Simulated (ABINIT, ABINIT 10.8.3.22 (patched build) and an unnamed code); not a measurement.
**Excitons of AlP (P6_3mc): kernels and approximations**

Aim: the absorption spectrum of AlP (P6_3mc) with electron-hole interaction, and what each part of the kernel does.

Calculated with ABINIT 10.8.3.22 (patched build) and the unnamed code; LDA and many-body steps on it, plane waves.

## (1) The starting structure

The structure is hexagonal, space group P6_3mc (No. 186). Conventional cell: a = 3.863 Å, b = 3.863 Å, c = 6.341 Å, α = 90.00°, β = 90.00°, γ = 120.00°. Al has 4 P at 2.37 to 2.38 Å nearest. Nearest to P lie 4 Al at 2.37 to 2.38 Å. Farther neighbours are not listed.

The cell and positions are those that the Materials Project relaxed with its own functionals (PBE, PBE+U or r2SCAN), kept fixed. This is not the form that AlP usually takes at ambient conditions.

## (2) Empty states on the mesh, 3×3×2 mesh, 70 bands

This step: ABINIT 10.8.3.22 (patched build); DFT, LDA, plane waves, norm-conserving pseudopotentials.

The sums over transitions need many empty states on a uniform mesh; this step solves for them.

Input file run.abi:

```
acell 3*1.0 Angstrom
rprim 
  3.863482788917 0.000000000021 0.000000000000
  -1.931741394477 3.345874242275 0.000000000000
  0.000000000000 0.000000000000 6.341443150000
ntypat 2
znucl 13 15
natom 4
typat 1 1 2 2
xred 
  0.333333333333 0.666666666667 0.000069000000
  0.666666666667 0.333333333333 0.500069000000
  0.333333333333 0.666666666667 0.374931000000
  0.666666666667 0.333333333333 0.874931000000
pp_dirpath "pseudos"
pseudos "Al.upf, P.upf"
ecut 18
ngkpt 3 3 2
nshiftk 1
shiftk 0 0 0
kptopt 1
chksymbreak 0
iscf -2
irdden 1
istwfk *1
nband 70
nbdbuf 6
tolwfr 1e-09
nstep 60
prtvol 0
indata_prefix "in"
outdata_prefix "out"
tmpdata_prefix "tmp"
```

Launch:

```
abinit run.abi > log
```

Numbers of over 12 decimals in the logs are rounded to 6 here.

What it wrote:

```text
.Version 10.8.3.22 of ABINIT. v10.8.2 released Aug 2026.

 Symmetries : space group P6_3 m c (#186); Bravais hP (primitive hexag.)
[... echo of the input left out ...]
== DATASET  1 ==================================================================
-   mpi_nproc: 1, omp_nthreads: -1 (-1 if OMP is not activated)

--- !DatasetInfo
iteration_state: {dtset: 1, }
dimensions: {natom: 4, nkpt: 6, mband: 70, nsppol: 1, nspinor: 1, nspden: 1, mpw: 2040, }
cutoff_energies: {ecut:  18.0, pawecutdg:  -1.0, }
[...]
1.24499    1.26192    1.32859    1.33606    1.33606    1.34573    1.34573    1.36390
   1.41208    1.41208    1.47496    1.47496    1.49832    1.49832    1.51409    1.52585
   1.56287    1.56288    1.57515    1.57515    1.59194    1.60141
 prteigrs : prtvol=0 or 1, do not print more k-points.

== END DATASET(S) ==============================================================
================================================================================

 -outvars: echo values of variables after computation  --------
            nband          70
             nkpt           6
          spgroup         186
 [... the other variables as echoed above ...]

 Calculation completed.
```

It took 21 s on 1 MPI rank of Arm Neoverse V1, shared host; peak memory 0.07 GiB.

This step gave:

| Item | Value |
| --- | --- |
| gap | 2.102 eV |
| k of the valence top | 0, 0, 0 |
| k of the conduction bottom | 0.3333, 0.3333, 0 |
| least direct gap | 2.257 eV |
| k points computed | 6 |
| lowest point of the top converged band, above the valence top | 35.54 eV |

On this mesh the gap is 2.102 eV.

The density comes from a self-consistent run that is not shown.

## (3) Screening, 3×3×2 mesh, 64 bands, screening to 98 eV

The RPA dielectric matrix is built and inverted for each q.

This step: RPA screening on LDA, plane waves, norm-conserving pseudopotentials.

run.abi: that of step 2 with these lines changed.

```diff
@@ -22,10 +22,11 @@
 chksymbreak 0
-iscf -2
-irdden 1
 istwfk *1
-nband 70
-nbdbuf 6
-tolwfr 1e-09
-nstep 60
-prtvol 0
+occopt 1
+irdwfk 1
+optdriver 3
+nband 64
+ecuteps 3.6
+inclvkb 2
+awtr 1
+symchi 1
 indata_prefix "in"
```

Launch:

```
abinit run.abi > log
```

What it wrote:

```text
.Version 10.8.3.22 of ABINIT. v10.8.2 released Aug 2026.

 Symmetries : space group P6_3 m c (#186); Bravais hP (primitive hexag.)
[... echo of the input left out ...]
== DATASET  1 ==================================================================
-   mpi_nproc: 1, omp_nthreads: -1 (-1 if OMP is not activated)

--- !DatasetInfo
iteration_state: {dtset: 1, }
dimensions: {natom: 4, nkpt: 6, mband: 64, nsppol: 1, nspinor: 1, nspden: 1, mpw: 2040, }
cutoff_energies: {ecut:  18.0, pawecutdg:  -1.0, }
[...]
--------------------------------------------------------------------------------
[... chi0 elements left out ...]
 For q-point:  0.000010 0.000020 0.000030
  dielectric constant =  11.8326
  dielectric constant without local fields =  13.5556

  Average fulfillment of the sum rule on Im[epsilon] for q-point    1 :     70.55  [%]
[... wings left out ...]
  q-point number  2        q = ( 0.333333, 0.000000, 0.000000) [r.l.u.]
--------------------------------------------------------------------------------
[... chi0 elements left out ...]
  Average fulfillment of the sum rule on Im[epsilon] for q-point    2 :     76.42  [%]

 [... 4 further q-points ...]
```

Run time: 11 s. Hardware: 1 MPI rank; peak memory 0.14 GiB.

This step gave:

```yaml
eps_infinity_with_local_fields_on_this_mesh_along_the_program_s_q_direction: 11.83
the_same_without_local_fields: 13.56
plasma_frequency: 16.41 eV
plane_waves_in_the_screening_matrix: 185
```

Local fields lower ε∞ by 13 %. On a Γ-centred mesh this coarse the value itself is usually too large, while a short band sum pulls it down.

## (4) Self-energy, 3×3×2 mesh, 64 bands, screening to 98 eV

The self-energy is evaluated for the states that the input lists, and the levels follow from it, in one-shot runs by the linearised quasiparticle equation.

This step: G0W0 on LDA, plane waves, norm-conserving pseudopotentials.

run.abi: that of step 3 with these lines changed.

```diff
@@ -25,8 +25,17 @@
 irdwfk 1
-optdriver 3
+optdriver 4
 nband 64
+gwcalctyp 0
+ecutsigx 18
+symsigma 1
+nkptgw 2
+kptgw 
+  0.0000000000 0.0000000000 0.0000000000
+  0.3333333333 0.3333333333 0.0000000000
+bdgw 
+  7 10
+  6 11
 ecuteps 3.6
-inclvkb 2
-awtr 1
-symchi 1
+irdscr 1
+ppmodel 1
 indata_prefix "in"
```

Launch:

```
abinit run.abi > log
```

What it wrote:

```text
.Version 10.8.3.22 of ABINIT. v10.8.2 released Aug 2026.

 Symmetries : space group P6_3 m c (#186); Bravais hP (primitive hexag.)
[... echo of the input left out ...]
== DATASET  1 ==================================================================
-   mpi_nproc: 1, omp_nthreads: -1 (-1 if OMP is not activated)

--- !DatasetInfo
iteration_state: {dtset: 1, }
dimensions: {natom: 4, nkpt: 6, mband: 64, nsppol: 1, nspinor: 1, nspden: 1, mpw: 2040, }
cutoff_energies: {ecut:  18.0, pawecutdg:  -1.0, }
[...]
Band     E0 <VxcDFT>   SigX SigC(E0)      Z dSigC/dE  Sig(E)    E-E0       E
[...]
10  10.133 -10.702  -5.455  -4.289   0.766  -0.306  -9.969   0.733  10.866
       11  10.133 -10.702  -5.455  -4.289   0.766  -0.306  -9.969   0.733  10.866

== END DATASET(S) ==============================================================
================================================================================

 -outvars: echo values of variables after computation  --------
           etotal      0.0000000000E+00
            nband          64
             nkpt           6
          spgroup         186
 [... the other variables as echoed above ...]

 Calculation completed.
```

The job ended after 9.7 s (1 MPI rank; peak memory 0.15 GiB).

Numbers from this step:

| Item | Value |
| --- | --- |
| G0W0 gap on the points computed | 2.868 eV |
| starting gap on the mesh | 2.102 eV |
| k of the valence top | 0, 0, 0 |
| k of the conduction bottom | 0.3333, 0.3333, 0 |
| least direct G0W0 gap on the computed points | 3.168 eV |

The gap on the mesh goes from 2.10 eV to 2.87 eV, a correction of +0.77 eV.

The gap opens by 0.766 eV; the next steps shift the empty bands rigidly by 0.766 eV. The least direct G0W0 gap is 3.168 eV, so this shift leaves the direct transitions −0.15 eV off.

## (5) Excitons

Optical absorption needs the electron-hole interaction, solved here in a basis of vertical transitions on the mesh.

This step: Bethe-Salpeter equation on LDA with a scissors shift, plane waves, norm-conserving pseudopotentials.

run.abi: that of step 4 with these lines changed.

```diff
@@ -25,17 +25,17 @@
 irdwfk 1
-optdriver 4
-nband 64
-gwcalctyp 0
-ecutsigx 18
-symsigma 1
-nkptgw 2
-kptgw 
-  0.0000000000 0.0000000000 0.0000000000
-  0.3333333333 0.3333333333 0.0000000000
-bdgw 
-  7 10
-  6 11
+optdriver 99
+bs_calctype 1
+mbpt_sciss 0.766 eV
+bs_loband 3
+nband 16
+bs_exchange_term 1
+bs_coulomb_term 11
+bs_coupling 0
+bs_algorithm 1
+bs_freq_mesh 0 9 0.05 eV
+zcut 0.15 eV
 ecuteps 3.6
+ecutwfn 12
+inclvkb 2
 irdscr 1
-ppmodel 1
 indata_prefix "in"
```

Launch:

```
abinit run.abi > log
```

What it wrote:

```text
.Version 10.8.3.22 of ABINIT. v10.8.2 released Aug 2026.

 Symmetries : space group P6_3 m c (#186); Bravais hP (primitive hexag.)
[... echo of the input left out ...]
== DATASET  1 ==================================================================
-   mpi_nproc: 1, omp_nthreads: -1 (-1 if OMP is not activated)

--- !DatasetInfo
iteration_state: {dtset: 1, }
dimensions: {natom: 4, nkpt: 6, mband: 16, nsppol: 1, nspinor: 1, nspden: 1, mpw: 1104, }
cutoff_energies: {ecut:  12.0, pawecutdg:  -1.0, }
electrons: {nelect:   1.60000000E+01, charge:   0.00000000E+00, occopt:   1.00000000E+00, tsmear:   1.00000000E-02, }

 Exciton: Calculation of dielectric properties by solving the Bethe-Salpeter equation
 in frequency domain and reciprocal space on a transitions basis set.
 Based on a program developed by L. Reining, V. Olevano, F. Sottile,
 S. Albrecht, and G. Onida. Incorporated in ABINIT by M. Giantomassi.

.Using double precision arithmetic ; gwpc =  8

[... cell and pseudopotentials left out ...]
--------------------------------------------------------------------------------

 ==== K-mesh for the wavefunctions ====
 Number of points in the irreducible wedge :     6
[... list of points left out ...]
 Together with 12 symmetry operations and time-reversal symmetry
 yields    18 points in the full Brillouin Zone.

 ==== Q-mesh for the screening function ====
 Number of points in the irreducible wedge :     6
[... list of points left out ...]
 Together with 12 symmetry operations and time-reversal symmetry
 yields    18 points in the full Brillouin Zone.

 vcoul_init : cutoff-mode = AUXILIARY_FUNCTION
 q-points for optical limit:   1
     1)      0.000010    0.000020    0.000030
 setmesh: FFT mesh size selected  =    15x   15x   30
          total number of points  =         6750

 ==== Fundamental parameters for the solution of the Bethe-Salpeter equation: ====
 Algorithm: Direct diagonalization.
 Dimension of the v, W matrices,  npweps  = 185
 Cutoff for the wavefunctions,    npwwfn  = 1099
 Number of k-points in the IBZ,   nkibz   = 6
 Highest empty band included,     nband   = 16
 === Spin UP ===
 Number of resonant transitions          864
 Lowest occupied state                   3
 Highest occupied state                  8
 Lowest unoccupied state                 9
 Highest unoccupied state                16
 Minimum frequency [eV]           Emin    =   0.00
 Maximum frequency [eV]           Emax    =   9.00
 Frequency step [eV]              dE      =   0.05
 Lorentzian broadening [eV]       eta     =   0.15
 RPA L0 with KS energies and KS wavefunctions
 Scissors operator energy [eV] =          0.77
 Local fields effects (v term) included
 Excitonic effects (W term) included
 Full W_GG' included
 W is read from an external SCR file
 Resonant-only calculation (Hermitian case)

 Calculating epsilon_Macro(q-->0,w), along the following directions:
 q = (  1.006303  0.000000  0.000000) [r.l.u.]
 q = (  0.000000  1.006303  0.000000) [r.l.u.]
 q = (  0.000000  0.000000  1.907248) [r.l.u.]
 q = (  1.161978 -0.580989  0.000000) [r.l.u.]
 q = (  0.000000  1.006303  0.000000) [r.l.u.]
 q = (  0.000000  0.000000  1.907248) [r.l.u.]
 Number of electrons calculated from density =   15.9997; Expected =   16.0000
 average of density, n =  0.028923
 r_s =    2.0210
 omega_plasma =   16.4049 [eV]

. Writing resonant excitonic Hamiltonian on file out_BSR; file size=   0.01 [Gb].
 Direct diagonalization of the resonant excitonic Hamiltonian, Matrix size= 864
. Using LAPACK sequential version.
 Excitonic eigenvalues in eV up to n=   32
   2.73175   2.73178   2.92035   3.21678   3.25566   3.25576   3.37341   3.37346
   3.37897   3.52281   3.52291   3.65983   3.65993   3.66527   3.84832   3.84850
   3.93727   3.94782   3.95008   3.95013   4.03596   4.03794   4.05894   4.06053
   4.13162   4.13306   4.13397   4.13540   4.17954   4.28748   4.28772   4.32668

 First excitonic eigenvalue=    2.73 [eV]
 Last  excitonic eigenvalue=   17.20 [eV]

 GW  direct gap       3.02  0.00 [eV]
 EXC direct gap       2.73  0.00 [eV]
 EXC binding energy   0.29  0.00 [eV]

 Excitonic eigenvalues up to the GW energy gap [eV]
  1 (  2.73  0.00)
  2 (  2.73  0.00)
  3 (  2.92  0.00)

 Macroscopic dielectric function:
 omega [eV] <KS_RPA_nlf>  <GW_RPA_nlf>  <BSE>
   0.0000  12.9409   0.0000  11.1140   0.0000  12.5833   0.0000
   0.0500  12.9427   0.0105  11.1150   0.0062  12.5849   0.0098
   0.1000  12.9479   0.0211  11.1181   0.0124  12.5897   0.0195
   0.1500  12.9567   0.0317  11.1232   0.0186  12.5978   0.0294
   0.2000  12.9690   0.0424  11.1305   0.0249  12.6092   0.0392
   0.2500  12.9848   0.0532  11.1398   0.0312  12.6239   0.0492
   0.3000  13.0042   0.0640  11.1512   0.0375  12.6418   0.0592
   0.3500  13.0272   0.0751  11.1647   0.0439  12.6631   0.0694
   0.4000  13.0539   0.0862  11.1803   0.0503  12.6878   0.0797
   0.4500  13.0844   0.0976  11.1980   0.0568  12.7160   0.0901

 Writing KS-RPA macroscopic dielectric function without local fields to file: out_RPA_NLF_MDF
 Writing GW-RPA macroscopic dielectric function without local fields to file: out_GW_NLF_MDF
 Writing EXC Macroscopic dielectric function to file: out_EXC_MDF

== END DATASET(S) ==============================================================
================================================================================

 -outvars: echo values of variables after computation  --------
           etotal      0.0000000000E+00
            nband          16
             nkpt           6
          spgroup         186
 [... the other variables as echoed above ...]

 Calculation completed.
```

Elapsed: 34 s, on 1 MPI rank; peak memory 0.08 GiB.

This step gave:

```yaml
direct_gap_of_the_transition_levels: 3.023 eV
transitions_in_the_window: 864
first_strong_exciton_over_a_fiftieth_of_the_strongest_listed: 3.523 eV
lowest_state: 2.732 eV
binding_of_the_lowest_state_below_the_direct_gap: 0.2908 eV
coulomb_term_of_one_mesh_cell: 0.3036 eV
```

The binding is 0.96 times the screened Coulomb term of one mesh cell (0.30 eV), so it is not shown settled.

The lowest state lies at 2.732 eV, 0.291 eV under the direct gap.

Lines within 3 meV are set at the lowest of them, and the highest group, which the list may cut short, is left out. Exciton lines, with heights relative to the strongest:

```tsv
position (eV)	lines merged	oscillator strength, relative
2.732	2	0.0
2.920	1	0.0
3.217	1	0.0
3.256	2	0.0
3.373	2	0.1
3.379	1	0.0
3.523	2	100
3.660	2	24
3.665	1	20
```

The ε₂ has structure finer than the step of the table below, so its rows give means over 0.5 eV, whole bins alone (the curve runs from 0 to 9 eV). Peaks (eV: height): BSE 3.55: 44.5, 4.30: 41.8, 4.65: 32.1; no electron-hole interaction 4.90: 47.5; Kohn-Sham, no shift 4.15: 47.3.

Mean over the three Cartesian directions of q; broadening 0.15 eV; transition window only. Limits: finite bands, cutoff and mesh; coarse k mesh; exciton not shown settled in the k mesh. The ε₂ by photon energy; means over each step:

```tsv
photon energy (eV)	BSE	no electron-hole interaction	Kohn-Sham, no shift
0.5	0.102	0.0638	0.110
1.0	0.225	0.137	0.246
1.5	0.406	0.233	0.451
2.0	0.730	0.378	0.851
2.5	1.51	0.638	2.10
3.0	4.97	1.25	11.6
3.5	31.1	4.54	17.7
4.0	29.4	15.1	43.0
4.5	31.5	29.4	26.9
5.0	14.6	41.3	14.4
5.5	9.03	16.9	15.0
6.0	9.61	15.9	10.6
6.5	8.91	13.3	3.80
7.0	3.23	6.09	2.65
7.5	2.32	3.16	1.78
8.0	1.74	2.48	2.24
8.5	1.44	1.57	2.72
```

## (6) Triplet (no exchange term)

run.abi: that of step 5 with these lines changed.

```diff
@@ -28,5 +28,5 @@
 mbpt_sciss 0.766 eV
-bs_loband 3
-nband 16
-bs_exchange_term 1
+bs_loband 4
+nband 14
+bs_exchange_term 0
 bs_coulomb_term 11
@@ -34,3 +34,3 @@
 bs_algorithm 1
-bs_freq_mesh 0 9 0.05 eV
+bs_freq_mesh 0 7 0.05 eV
 zcut 0.15 eV
```

Launch:

```
abinit run.abi > log
```

What it wrote:

```text
.Version 10.8.3.22 of ABINIT. v10.8.2 released Aug 2026.

 Symmetries : space group P6_3 m c (#186); Bravais hP (primitive hexag.)
[... echo of the input left out ...]
== DATASET  1 ==================================================================
-   mpi_nproc: 1, omp_nthreads: -1 (-1 if OMP is not activated)

--- !DatasetInfo
iteration_state: {dtset: 1, }
dimensions: {natom: 4, nkpt: 6, mband: 14, nsppol: 1, nspinor: 1, nspden: 1, mpw: 1104, }
cutoff_energies: {ecut:  12.0, pawecutdg:  -1.0, }
electrons: {nelect:   1.60000000E+01, charge:   0.00000000E+00, occopt:   1.00000000E+00, tsmear:   1.00000000E-02, }

 Exciton: Calculation of dielectric properties by solving the Bethe-Salpeter equation
 in frequency domain and reciprocal space on a transitions basis set.
 Based on a program developed by L. Reining, V. Olevano, F. Sottile,
 S. Albrecht, and G. Onida. Incorporated in ABINIT by M. Giantomassi.

.Using double precision arithmetic ; gwpc =  8

[... cell and pseudopotentials left out ...]
--------------------------------------------------------------------------------

 ==== K-mesh for the wavefunctions ====
 Number of points in the irreducible wedge :     6
[... list of points left out ...]
 Together with 12 symmetry operations and time-reversal symmetry
 yields    18 points in the full Brillouin Zone.

 ==== Q-mesh for the screening function ====
 Number of points in the irreducible wedge :     6
[... list of points left out ...]
 Together with 12 symmetry operations and time-reversal symmetry
 yields    18 points in the full Brillouin Zone.

 vcoul_init : cutoff-mode = AUXILIARY_FUNCTION
 q-points for optical limit:   1
     1)      0.000010    0.000020    0.000030
 setmesh: FFT mesh size selected  =    15x   15x   30
[...]
q = (  0.000000  0.000000  1.907248) [r.l.u.]
 Number of electrons calculated from density =   15.9997; Expected =   16.0000
 average of density, n =  0.028923
 r_s =    2.0210
 omega_plasma =   16.4049 [eV]

. Writing resonant excitonic Hamiltonian on file out_BSR; file size=   0.00 [Gb].
 Direct diagonalization of the resonant excitonic Hamiltonian, Matrix size= 540
. Using LAPACK sequential version.
 Excitonic eigenvalues in eV up to n=   32
   2.69292   2.69303   2.84000   3.14948   3.16725   3.16758   3.36573   3.36579
   3.37908   3.44695   3.44723   3.61591   3.61620   3.62388   3.82458   3.82463
   3.85314   3.91140   3.93599   3.93638   3.99355   3.99378   3.99509   3.99563
   4.02974   4.12995   4.13189   4.13269   4.13464   4.17900   4.18041   4.26365

 First excitonic eigenvalue=    2.69 [eV]
 Last  excitonic eigenvalue=   12.74 [eV]

 GW  direct gap       3.02  0.00 [eV]
 EXC direct gap       2.69  0.00 [eV]
 EXC binding energy   0.33  0.00 [eV]

 Excitonic eigenvalues up to the GW energy gap [eV]
  1 (  2.69  0.00)
  2 (  2.69  0.00)
  3 (  2.84  0.00)

 Macroscopic dielectric function:
 omega [eV] <KS_RPA_nlf>  <GW_RPA_nlf>  <BSE>
   0.0000  12.6623   0.0000  10.8605   0.0000  13.2857   0.0000
   0.0500  12.6640   0.0105  10.8615   0.0061  13.2877   0.0118
   0.1000  12.6692   0.0210  10.8645   0.0123  13.2935   0.0235
[...]
0.4000  12.7745   0.0856  10.9262   0.0498  13.4116   0.0961
   0.4500  12.8047   0.0969  10.9438   0.0563  13.4455   0.1087

 Writing KS-RPA macroscopic dielectric function without local fields to file: out_RPA_NLF_MDF
 Writing GW-RPA macroscopic dielectric function without local fields to file: out_GW_NLF_MDF
 Writing EXC Macroscopic dielectric function to file: out_EXC_MDF

== END DATASET(S) ==============================================================
================================================================================

 -outvars: echo values of variables after computation  --------
           etotal      0.0000000000E+00
            nband          14
             nkpt           6
          spgroup         186
 [... the other variables as echoed above ...]

 Calculation completed.
```

It took 15 s on 1 MPI rank; peak memory 0.07 GiB.

The lowest triplet lies at 2.693 eV; without spin-orbit coupling triplets are dark, so no spectrum is read.

(Continued in part 2 of 2.)

[Paths, hosts, dates, memory and timing lines, banners, echoed tables and standing remarks are left out of the program output.]

[Logs are printed without paths, hosts, clocks, repeated set-up lines and the standing remarks that a program may print on its own settings, such as how far it seeks lower states.]

[Runs of the session that timed out or met a known fault of the program may be left out.]

[Hosts, paths, dates, database ids (printed as entryN), source tags and the programs' standing remarks are cut or masked in the printed files.]

[G0W0 gaps are taken among the corrected bands and points alone; a level outside them can change the order at an edge.]

[Where the unnamed code stands beside ABINIT at settings called matched, ABINIT's density can come from a denser mesh and the files from another edition; pairs whose starting gaps differed by over 0.03 eV were left out, so agreement reads better than it is.]
